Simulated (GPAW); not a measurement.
## How CaS (Oldhamite) absorbs and reflects light

Aim: the dielectric function of CaS (Oldhamite), and the optical constants that follow from it. The cell comes from an older database entry, whose edges can differ from later determinations, mostly by under a per cent.

Method: DFT, LDA, plane-wave PAW (GPAW data sets), scalar-relativistic, RPA, optical limit, in GPAW 26.7.0.

The database entry behind the starting cell differs from later determinations by our own check (0.1 to 0.3 % short, probably kX units), so it need not match the best structure at ambient conditions.

### Step 1. The starting structure

It takes space group Fm-3m (No. 225, cubic). Conventional cell: a = 5.686 Å, b = 5.686 Å, c = 5.686 Å, α = 90.00°, β = 90.00°, γ = 90.00°. Nearest to Ca lie 6 S at 2.84 Å. Nearest to S lie 6 Ca at 2.84 Å. Farther neighbours and most contacts between anions are not listed.

Structure file:

```cif
data_structure
_symmetry_space_group_name_H-M 'P 1'
_symmetry_Int_Tables_number 1
_cell_length_a 4.0206
_cell_length_b 4.0206
_cell_length_c 4.0206
_cell_angle_alpha 60.000
_cell_angle_beta 60.000
_cell_angle_gamma 60.000
_cell_volume 45.96
loop_
_atom_site_label
_atom_site_type_symbol
_atom_site_fract_x
_atom_site_fract_y
_atom_site_fract_z
_atom_site_occupancy
Ca1 Ca 0.00000 0.00000 0.00000 1
S2 S 0.50000 0.50000 0.50000 1
```

### Step 2. Ground state

The self-consistent density comes first; it also tells whether there is a gap, which decides the occupations and the need for a Drude term.

This step: DFT, LDA, plane-wave PAW (GPAW data sets), scalar-relativistic, ground state (GPAW 26.7.0).

Contents of gs.py:

```python
from ase import Atoms
from ase.dft.bandgap import bandgap
from gpaw import GPAW, PW, FermiDirac

atoms = Atoms(['Ca', 'S'],
              cell=[[0.000000000000, 2.843000000000, 2.843000000000],
                    [2.843000000000, 0.000000000000, 2.843000000000],
                    [2.843000000000, 2.843000000000, 0.000000000000]],
              scaled_positions=[[0.000000000000, 0.000000000000, 0.000000000000],
                                [0.500000000000, 0.500000000000, 0.500000000000]],
              pbc=[True, True, True])
atoms.calc = GPAW(mode=PW(400), xc='LDA', kpts={'size': (7, 7, 7), 'gamma': True},
                  occupations=FermiDirac(0.05), maxiter=150, txt='gs.txt')
print('energy (eV)', atoms.get_potential_energy())
print('Fermi level (eV)', atoms.calc.get_fermi_level())
print('valence electrons', atoms.calc.get_number_of_electrons())
print('gap (eV)', bandgap(atoms.calc, output=None)[0])
print('direct gap (eV)', bandgap(atoms.calc, direct=True, output=None)[0])
atoms.calc.write('gs.gpw')
```

Started as:

```
$ OMP_NUM_THREADS=1 python gs.py
```

Numbers of over 12 decimals in the logs are rounded to 6 here.

Output:

```text
__  _  _
 | _ |_)|_||  |
 |__||  | ||/\| - 26.7.0

Versions:
  Python: 3.12.14
  ASE:    3.29.0
  Numpy:  2.5.5
  Scipy:  1.18.1
  Libxc:  7.0.0

Input parameters:
  mode=PW(ecut=400.0),
  kpts=MonkhorstPack(size=(7, 7, 7), gamma=True),
  maxiter=150,
  occupations=Occupations(name='fermi-dirac', width=0.05, fixmagmom=False),
  xc=XC(name='LDA')

Diagonalizing LCAO Hamiltonian
Converting LCAO to pw mode

                S

       Ca

Atoms  # Å, Bohr magnetons
|   | symbol |        x |        y |        z |    initial magnetic moments |
| 0 |     Ca | 0.000000 | 0.000000 | 0.000000 | ( 0.0000,  0.0000,  0.0000) |
| 1 |      S | 2.843000 | 2.843000 | 2.843000 | ( 0.0000,  0.0000,  0.0000) |

Unit cell  # Å
| periodic |        x |        y |        z |  lengths |    angles |
|      yes | 0.000000 | 2.843000 | 2.843000 | 4.020609 | 60.000000 |
|      yes | 2.843000 | 0.000000 | 2.843000 | 4.020609 | 60.000000 |
|      yes | 2.843000 | 2.843000 | 0.000000 | 4.020609 | 60.000000 |

Number of symmetries: 48
Symmetry operations  # r_c * U_cc + t_c -> r_c
|    | kind |            matrix            |
|  0 |  σ   |  1, 0, 0,  1, 0,-1,  1,-1, 0 |
|  1 |  C2  |  1, 0, 0,  1,-1, 0,  1, 0,-1 |
|  2 |  E   |  1, 0, 0,  0, 1, 0,  0, 0, 1 |
|  3 |  σ   |  1, 0, 0,  0, 0, 1,  0, 1, 0 |
|  4 |  C4  |  1, 0,-1,  1, 0, 0,  1,-1, 0 |
|  5 |  S6  |  1, 0,-1,  1,-1, 0,  1, 0, 0 |
|  6 |  σ   |  1, 0,-1,  0, 1,-1,  0, 0,-1 |
|  7 |  C3  |  1, 0,-1,  0, 0,-1,  0, 1,-1 |
|  8 |  S6  |  1,-1, 0,  1, 0, 0,  1, 0,-1 |
|  9 |  C4  |  1,-1, 0,  1, 0,-1,  1, 0, 0 |
| 10 |  C3  |  1,-1, 0,  0,-1, 1,  0,-1, 0 |
| 11 |  σ   |  1,-1, 0,  0,-1, 0,  0,-1, 1 |
| 12 |  σ   |  0, 1, 0,  1, 0, 0,  0, 0, 1 |
| 13 |  C4  |  0, 1, 0,  0, 1,-1, -1, 1, 0 |
| 14 |  C3  |  0, 1, 0,  0, 0, 1,  1, 0, 0 |
| 15 |  S6  |  0, 1, 0, -1, 1, 0,  0, 1,-1 |
| 16 |  C2  |  0, 1,-1,  1, 0,-1,  0, 0,-1 |
| 17 |  σ   |  0, 1,-1,  0, 1, 0, -1, 1, 0 |
| 18 |  S4  |  0, 1,-1,  0, 0,-1,  1, 0,-1 |
| 19 |  C4  |  0, 1,-1, -1, 1, 0,  0, 1, 0 |
| 20 |  C3  |  0, 0, 1,  1, 0, 0,  0, 1, 0 |
| 21 |  σ   |  0, 0, 1,  0, 1, 0,  1, 0, 0 |
| 22 |  S6  |  0, 0, 1,  0,-1, 1, -1, 0, 1 |
| 23 |  C4  |  0, 0, 1, -1, 0, 1,  0,-1, 1 |
| 24 |  S4  |  0, 0,-1,  1, 0,-1,  0, 1,-1 |
| 25 |  C3  |  0, 0,-1,  0, 1,-1,  1, 0,-1 |
| 26 |  C2  |  0, 0,-1,  0,-1, 0, -1, 0, 0 |
| 27 |  S6  |  0, 0,-1, -1, 0, 0,  0,-1, 0 |
| 28 |  S4  |  0,-1, 1,  1,-1, 0,  0,-1, 0 |
| 29 |  C4  |  0,-1, 1,  0, 0, 1, -1, 0, 1 |
| 30 |  C2  |  0,-1, 1,  0,-1, 0,  1,-1, 0 |
| 31 |  σ   |  0,-1, 1, -1, 0, 1,  0, 0, 1 |
| 32 |  C3  |  0,-1, 0,  1,-1, 0,  0,-1, 1 |
| 33 |  S6  |  0,-1, 0,  0, 0,-1, -1, 0, 0 |
| 34 |  S4  |  0,-1, 0,  0,-1, 1,  1,-1, 0 |
| 35 |  C2  |  0,-1, 0, -1, 0, 0,  0, 0,-1 |
| 36 |  C2  | -1, 1, 0,  0, 1, 0,  0, 1,-1 |
| 37 |  S6  | -1, 1, 0,  0, 1,-1,  0, 1, 0 |
| 38 |  S4  | -1, 1, 0, -1, 0, 1, -1, 0, 0 |
| 39 |  C3  | -1, 1, 0, -1, 0, 0, -1, 0, 1 |
| 40 |  S6  | -1, 0, 1,  0, 0, 1,  0,-1, 1 |
| 41 |  C2  | -1, 0, 1,  0,-1, 1,  0, 0, 1 |
| 42 |  C3  | -1, 0, 1, -1, 1, 0, -1, 0, 0 |
| 43 |  S4  | -1, 0, 1, -1, 0, 0, -1, 1, 0 |
| 44 |  C2  | -1, 0, 0,  0, 0,-1,  0,-1, 0 |
| 45 |  i   | -1, 0, 0,  0,-1, 0,  0, 0,-1 |
| 46 |  σ   | -1, 0, 0, -1, 1, 0, -1, 0, 1 |
| 47 |  C2  | -1, 0, 0, -1, 0, 1, -1, 1, 0 |

BZ-sampling:
  Number of BZ points: 343
  Number of IBZ points: 20

  Monkhorst-Pack size: [7, 7, 7]
  Monkhorst-Pack shift: [0, 0, 0]

K-points  # in reciprocal-cell coordinates
|     |                                coordinates |     weight |
|   0 | (  0.00000000,   0.00000000,   0.00000000) | 0.00291545 |
|   1 | (  0.14285714,   0.14285714,   0.00000000) | 0.01749271 |
|   2 | (  0.14285714,   0.14285714,   0.14285714) | 0.02332362 |
|   3 | (  0.28571429,   0.14285714,   0.14285714) | 0.03498542 |
|   4 | (  0.28571429,   0.28571429,   0.00000000) | 0.01749271 |
|   5 | (  0.28571429,   0.28571429,   0.14285714) | 0.06997085 |
|   6 | (  0.28571429,   0.28571429,   0.28571429) | 0.02332362 |
|   7 | (  0.42857143,  -0.28571429,  -0.28571429) | 0.03498542 |
|   8 | (  0.42857143,   0.28571429,  -0.42857143) | 0.13994169 |
|   9 | (  0.42857143,   0.28571429,  -0.28571429) | 0.06997085 |
| ... |                                            |            |
|  19 | (  0.42857143,   0.42857143,   0.42857143) | 0.02332362 |

Plane wave coefficients: 869
Cutoff: 400.0 eV

Spin-components: 1 (collinear spins)
Bands:           9
Projectors:      10
Spin-degeneracy: 2
Datatype:        complex128

Parallelization:
  kpt:    1
  domain: 1
  band:   1

Density:
  Valence electrons: 16.0
  Components: 1
  Grid points: [20 20 20]
  Charge: 0.0  # |e|

Potential:
  Grid points: [20 20 20]

species:
  Ca:
    name:    Calcium
    id:
    Z:       20.0
    valence: 10
    core:    10
    charge:  0.0  # [|e|]
    compensation charges:
      type: gauss
      rc: 0.37  # [Å]
      lmax: 2
    cutoffs:
      filter: 2.10  # [Å]
      core: 1.17  # [Å]
    projectors
    | kind |    occ | energy [eV] | rcut [Å] |
    |   3s |  2.000 |     -46.826 |    1.175 |
    |   4s |  2.000 |      -3.864 |    1.175 |
    |   3p |  6.000 |     -27.986 |    1.154 |
    |    p |        |      -0.774 |    1.154 |
    |    d |        |       0.000 |    0.937 |

    Using partial waves for Ca as LCAO basis

  S:
    name:    Sulfur
    id:
    Z:       16.0
    valence: 6
    core:    10
    charge:  0.0  # [|e|]
    compensation charges:
      type: gauss
      rc: 0.24  # [Å]
      lmax: 2
    cutoffs:
      filter: 1.77  # [Å]
      core: 1.66  # [Å]
    projectors
    | kind |    occ | energy [eV] | rcut [Å] |
    |   3s |  2.000 |     -17.278 |    0.974 |
    |   3p |  4.000 |      -7.106 |    0.979 |
    |    s |        |       9.933 |    0.974 |
    |    p |        |      20.105 |    0.979 |
    |    d |        |       0.000 |    0.900 |

    Using partial waves for S as LCAO basis

Reference energy: -29290.996798  # eV

eigensolver:
  PPCG
  Converge bands: occupied
  niter=2

density mixing:
  MSR1-Mixer
  Pratt-step length: 0.05
  Maximum mixing coefficient: 0.75
  Old densities: 10
  SVD Regularization: 0.005
  Good broyden scale: 1.0
  Trust region scale: 1.0
  Backstep threshold: 4.0
  History deletion threshold: 6.0
  Fourier metric: weight=20.0, sigma=0.015

occupation numbers:
  Fermi-Dirac:
    width: 0.0500  # eV

poisson solver:
  ecut: 3200.0  # eV

xc functional:
  name: None

convergence criteria:
- Maximum [total energy] change in last 3 cyles: 0.0005 eV / valence electron
- Maximum integral of absolute [dens]ity change: 0.0001 electrons / valence electron
- Maximum integral of absolute [eigenst]ate change: 4e-08 eV^2 / valence electron
maximum number of iterations: 150

SCF iterations
|iter     |      energy | eigst |  dens |
|iter:   1||  -11.580214 | +0.13 |       |
|iter:   2||  -11.601265 | -1.32 | -1.17 |
|iter:   3||  -11.558838 | -1.16 | -1.20 |
|iter:   4||  -11.472872 | -2.17 | -1.46 |
|iter:   5||  -11.471917 | -3.30 | -1.77 |
|iter:   6||  -11.471654c| -4.22 | -2.41 |
|iter:   7||  -11.471653c| -5.08 | -3.32 |
|iter:   8||  -11.471653c| -6.76 | -3.67 |
|iter:   9||  -11.471653c| -7.72c| -4.52c|

Converged in 9 steps
SCF loop duration: 2.294 s (0.255 s/step)
Energy contributions relative to reference atoms: (reference = -29290.996798)

Energy contributions:
  Kinetic:           8.291815
  Coulomb:          -6.544562
  Zero:             -0.584333
  External:          0.000000
  Xc:              -12.634573
  Entropy:          -0.000000
  Spinorbit:         0.000000
  ----------------------------
  Free energy:     -11.471653
  Extrapolated:    -11.471653

dipole moment: (-18.824398, -18.824398, -18.824398)  # |e|*Ang

Fermi level: 5.547
Eigenvalues  # (at kpt = [0.000, 0.000, 0.000])
| band index |      eig [eV] | occ [0-2] |
|          0 |       -34.795 |     2.000 |
|          1 |       -16.051 |     2.000 |
|          2 |       -16.051 |     2.000 |
|          3 |       -16.051 |     2.000 |
|          4 |        -7.310 |     2.000 |
|          5 |         4.006 |     2.000 |
|          6 |         4.006 |     2.000 |
|          7 |         4.006 |     2.000 |
|          8 |         7.910 |     0.000 |

Gap: 2.692 eV
Transition (v -> c):
  (s=0, k=0, n=7, [0.00, 0.00, 0.00]) -> (s=0, k=15, n=8, [0.43, 0.43, -0.14])
Direct/indirect transitions are different
Direct gap: 3.608 eV
Transition at: (s=0, k=15, n=7, [0.43, 0.43, -0.14])

--- standard output ---
energy (eV) -11.471653
Fermi level (eV) 5.546683
valence electrons 16.0
gap (eV) 2.692468
direct gap (eV) 3.607595
```

Run time: 3.5 s. Hardware: 1 thread of Arm Neoverse V1, shared host; peak memory 0.15 GiB.

Numbers from this step:

```
energy                 : -11.47 eV
Fermi energy           : 5.547 eV
gap on the k-mesh      : 2.692 eV
direct gap on the mesh : 3.608 eV
electrons              : 16
```

There is a gap, 2.69 eV on this mesh (points off the mesh can give less), so no carriers' term is needed.

### Step 3. Bands for the response

At the fixed density, many empty bands are solved on the mesh of the response, since the spectrum sums over them.

This step: DFT, LDA, plane-wave PAW (GPAW data sets), scalar-relativistic, bands at fixed density (GPAW 26.7.0).

Contents of nscf.py:

```python
from ase.dft.bandgap import bandgap
from gpaw import GPAW, FermiDirac

calc = GPAW('gs.gpw').fixed_density(kpts={'size': (16, 16, 16), 'gamma': True}, nbands=38, convergence={'bands': 32},
                                    occupations=FermiDirac(0.001), txt='nscf.txt')
print('gap (eV)', bandgap(calc, output=None)[0])
print('direct gap (eV)', bandgap(calc, direct=True, output=None)[0])
print('top band over the Fermi level (eV)', min(calc.get_eigenvalues(kpt=k)[31] for k in range(len(calc.get_ibz_k_points()))) - calc.get_fermi_level())
calc.write('full.gpw', mode='all')
```

Started as:

```
$ OMP_NUM_THREADS=1 python nscf.py
```

Output:

```text
Diagonalizing LCAO Hamiltonian
Converting LCAO to pw mode
convergence criteria:
- Maximum integral of absolute [eigenst]ate change: 4e-08 eV^2 / valence electron
maximum number of iterations: 150

SCF iterations
|iter     |      energy | eigst |  dens |
|iter:   1||             | +3.47 |       |
|iter:   2||             | +1.81 |       |
|iter:   3||             | +0.20 |       |
|iter:   4||             | -0.81 |       |
|iter:   5||             | -1.99 |       |
|iter:   6||             | -3.04 |       |
|iter:   7||             | -4.01 |       |
|iter:   8||             | -4.87 |       |
|iter:   9||             | -5.81 |       |
|iter:  10||             | -6.54 |       |
|iter:  11||             | -7.20 |       |
|iter:  12||             | -7.74c|       |
SCF steps: 12
  __  _  _
 | _ |_)|_||  |
 |__||  | ||/\| - 26.7.0

Versions:
  Python: 3.12.14
  ASE:    3.29.0
  Numpy:  2.5.5
  Scipy:  1.18.1
  Libxc:  7.0.0

Input parameters:
  mode=PW(ecut=400.0),
  convergence={'bands': 32},
  gpts=array([20, 20, 20]),
  kpts=MonkhorstPack(size=(16, 16, 16), gamma=True),
  maxiter=150,
  nbands=38,
  occupations=Occupations(name='fermi-dirac', width=0.001, fixmagmom=False),
  parallel={},
  xc=XC(name='LDA')

--- standard output ---
gap (eV) 2.163809
direct gap (eV) 2.990098
top band over the Fermi level (eV) 25.459759
```

Elapsed: 79 s, on 1 thread; peak memory 0.24 GiB.

This step gave:

```
gap on the k-mesh      : 2.164 eV
direct gap on the mesh : 2.990 eV
```

### Step 4. Dielectric function, RPA

Transitions between filled and empty bands, summed over the zone, give the optical response, so mesh, band count and broadening shape it.

The induced potential is part of this response.

This step: DFT, LDA, plane-wave PAW (GPAW data sets), scalar-relativistic, RPA, optical limit (GPAW 26.7.0).

Contents of df.py:

```python
from gpaw.response.df import DielectricFunction

df = DielectricFunction('full.gpw', frequencies={'type': 'nonlinear', 'domega0': 0.03, 'omega2': 8},
                        ecut=30,
                        eta=0.15,
                        nbands=32,
                        txt='df.txt')
for direction in ['x']:
    df.get_dielectric_function(xc='RPA', direction=direction, filename=f'df_{direction}.csv')
```

Started as:

```
$ OMP_NUM_THREADS=1 python df.py
```

Output:

```text
Using integrator: PointIntegrator
NonLinearFrequencyDescriptor(from 0.000 to 69.634 eV, 505 points)
Nonperiodic BCs:  [False False False]
Using integrator: PointIntegrator
NonLinearFrequencyDescriptor(from 0.000 to 69.634 eV, 505 points)
Nonperiodic BCs:  [False False False]

Calculating chi0 body with:
    Ground state adapter containing:
    Number of spins: 1
    Number of kpoints: 4096
    Number of irreducible kpoints: 145
    Number of completely occupied states: 8
    Number of partially occupied states: 8

    Linear response parametrization:
    q_c: [0.0, 0.0, 0.0]
    Number of frequency points: 505
    Planewave cutoff: 30.0
    Number of bands: 32
    Number of planewaves: 15
    Broadening (eta): 0.15

Integrating chi0 body.

Symmetries of q_c:
    Direct symmetries (Uq -> q): 48
    Indirect symmetries (TUq -> q): 0
In total 48 allowed symmetries.

145 groups of equivalent kpoints. 96.4599609375% reduction.

Integral kind: spectral function

Calculating chi0 optical extensions with:
    Ground state adapter containing:
    Number of spins: 1
    Number of kpoints: 4096
    Number of irreducible kpoints: 145
    Number of completely occupied states: 8
    Number of partially occupied states: 8

    Linear response parametrization:
    Number of frequency points: 505
    Planewave cutoff: 30.0
    Number of bands: 32
    Number of planewaves: 15
    Broadening (eta): 0.15
Integrating chi0 head and wings.

Symmetries of q_c:
    Direct symmetries (Uq -> q): 48
    Indirect symmetries (TUq -> q): 0
In total 48 allowed symmetries.

145 groups of equivalent kpoints. 96.4599609375% reduction.

Integral kind: spectral function wings
```

Wall time 12 s (1 thread); peak memory 0.22 GiB.

This step gave:

| Quantity | Value |
| --- | --- |
| electronic dielectric constant ε∞, mean over x, y and z (by symmetry where fewer were run) | 4.982 |
| main peak of Im epsilon, first axis | 6.023 eV |

(Part 1 of 2 ends here.)

[Machine, clock and banner lines and Python warnings are left out of the logs.]

[Logs are printed without paths, hosts, clocks, repeated set-up lines and the standing remarks that a program may print on its own settings, such as how far it seeks lower states.]

[Hosts, paths, dates, database ids (printed as entryN), source tags and the programs' standing remarks are cut or masked in the printed files.]
